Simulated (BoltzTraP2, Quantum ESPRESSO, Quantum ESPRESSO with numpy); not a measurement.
## AlAs: hole mobility, acoustic against temperature, fitted and tested on a withheld row

System: AlAs, 1 Al and 1 As in the cell, space group F-43m. Cell as run: a = 4.003, b = 4.003, c = 4.003 Å, angles 60.0, 60.0, 60.0°, 2 atoms. From the study “What limits the mobility in AlAs”.

Method: DFT PBE, scalar-relativistic, plane waves, PseudoDojo norm-conserving pseudopotentials (Quantum ESPRESSO 7.5). Settings shared by all rows: cutoff 84 Ry, fixed occupations. The relaxation-time mobilities include in-scattering, computed again from the inputs after a first pass without it. The continuum model cannot tell whether a carrier traps itself on a few atoms, as holes do in many halides and oxides. Two models stand side by side: the polaron model dresses the carrier and counts polar modes alone, while the relaxation-time model keeps the bare mass and adds acoustic and impurity scattering, so their mobilities need not agree. Hellwarth's formula also reads low where kT is well under the phonon energy, by about 3kT/2ħω. These are closed-form models on parabolic, isotropic bands, good for trends.

Models at n = N_ionised = 1e16 cm^-3; no intervalley or optical deformation scattering.

Computed values, one withheld:

```csv
temperature (K),"hole mobility, acoustic (cm²/Vs)"
100,2160
150,1180
200,765
300,416
400,270
500,?
700,117
```

Q: What hole mobility, acoustic should the row at temperature = 500 K hold? Fit a suitable law to the other rows.

**Law.** Phonon-limited mobilities often follow a power of the temperature over a limited range, a straight line of ln μ against ln T. Only rows from 200 K up are used. In symbols, ln μ = c0 + c1 ln T, with hole mobility, acoustic in cm²/Vs.

**Fit.** Least squares on 4 rows: the means are 5.88617 for ln T and 5.7578 for ln μ; the sums about the means are Sxx = 0.832076 and Sxy = -1.24712. So c1 = Sxy/Sxx = -1.4988 and c0 = 5.7578 − c1 × 5.88617 = 14.58.

```
temperature (K)    ln T    ln μ  computed    fit  computed − fit
            200  5.2983  6.6399       765  764.3             0.7
            300  5.7038  6.0307       416  416.2            -0.2
            400  5.9915  5.5984       270  270.4            -0.4
            700  6.5511  4.7622       117  116.9             0.1
```

The exponent is c1 = -1.5, so μ goes as T^-1.5 over this range. This recovers the T^(−3/2) law that the deformation-potential formula has built in.

**Prediction.** At temperature = 500 K, ln T = 6.2146, the fit gives ln μ = 5.2656, so the law predicts 193.6 cm²/Vs. The computed value is 194 cm²/Vs, within one unit of its last digit of the prediction. The row lies between fitted rows, so this is an interpolation.

Wall times in the study that this comes from, which may hold more runs than are used here (PBE, AlAs, 2 atoms):

| program | run | k-mesh | cutoff | dense mesh | hardware | runs | wall time |
| --- | --- | --- | --- | --- | --- | --- | --- |
| Quantum ESPRESSO's pw.x | SCF | 6×6×6 | 84 Ry | – | 8 MPI ranks of Arm Neoverse N1, shared host | 5 | 7.3 to 14 s each |
| Quantum ESPRESSO's pw.x | SCF | 8×8×8 | 84 Ry | – | 8 MPI ranks of Arm Neoverse N1, shared host | 1 | 14 s |
| Quantum ESPRESSO's pw.x | states at fixed density | 20×20×20 | 84 Ry | 20×20×20 | 8 MPI ranks of Arm Neoverse N1, shared host | 1 | 73 s |
| Quantum ESPRESSO's pw.x | bands at fixed density | – | 84 Ry | – | 8 MPI ranks of Arm Neoverse N1, shared host | 7 | 4 to 67 s each |
| BoltzTraP2 | BoltzTraP2 interpolation and integration | – | – | 20×20×20 | 8 threads of Arm Neoverse N1, overloaded host | 1 | 12 s |
| Quantum ESPRESSO's pw.x | relaxation of atoms | 6×6×6 | 84 Ry | – | 8 MPI ranks of Arm Neoverse N1, shared host | 2 | 40 to 42 s each |
| Quantum ESPRESSO's ph.x | phonons by linear response | 8×8×8 | 84 Ry | – | 8 MPI ranks of Arm Neoverse N1, shared host | 1 | 4 min |
| Quantum ESPRESSO's dynmat.x | zone-centre modes, IR and Raman | 8×8×8 | 84 Ry | – | 1 thread of Arm Neoverse N1, shared host | 2 | 0.55 s each |

Each time is that of one step. Some steps read the files of earlier runs, which need not all be listed here.

[Launcher and loader lines and one remark on files are left out of these logs.]

[Logs are printed without paths, hosts, clocks, repeated set-up lines and the standing remarks that a program may print on its own settings, such as how far it seeks lower states.]

[Hosts, paths, dates, database ids (printed as entryN), source tags and the programs' standing remarks are cut or masked in the printed files.]
